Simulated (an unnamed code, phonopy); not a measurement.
Records of electronic-structure calculations.

### CeO2 (Fm-3m): a volume series of phonon spectra

It takes space group Fm-3m (No. 225, cubic). Conventional cell: a = 5.464 Å, b = 5.464 Å, c = 5.464 Å, α = 90.00°, β = 90.00°, γ = 90.00°. Nearest to Ce lie 8 O at 2.37 Å. Nearest to O lie 4 Ce at 2.37 Å. Farther neighbours and most contacts between anions are not listed.

- method: DFT PBE, scalar-relativistic, plane waves, PAW
- program: the unnamed code and phonopy 4.10.0
- settings of one run: cutoff 420 eV, 12×12×12 k-mesh, fixed occupations, 4×4×4 q-mesh
- cost: 14 runs, 36 min in all on 4 threads of Arm Neoverse V2, shared host (the runs of this entry)
- notes: The program’s warnings: phonon interpolation lacks quadrupole term.
- volume expansion coefficient at 300 K: 41.69 1e-6/K
- isothermal bulk modulus at 300 K: 155.8 GPa
- C_P at 300 K: 21.85 J/mol-atom/K
- Grüneisen parameter at 300 K: 2.549
- mean mode Grüneisen parameter at 300 K: 2.38

Near room temperature CeO2 expands by 41.7 × 10⁻⁶/K in volume by PBE, with C_P = 21.9 J/(mol K) per mole of atoms and B_T = 156 GPa. The table stops at 750 K because beyond it the fitted volume comes within 1 % of the largest computed cell, where the fit loses its support.

[Hosts, paths, dates, database ids (printed as entryN), source tags and the programs' standing remarks are cut or masked in the printed files.]

[A step with changed settings may run another functional than the one named; its input shows which.]
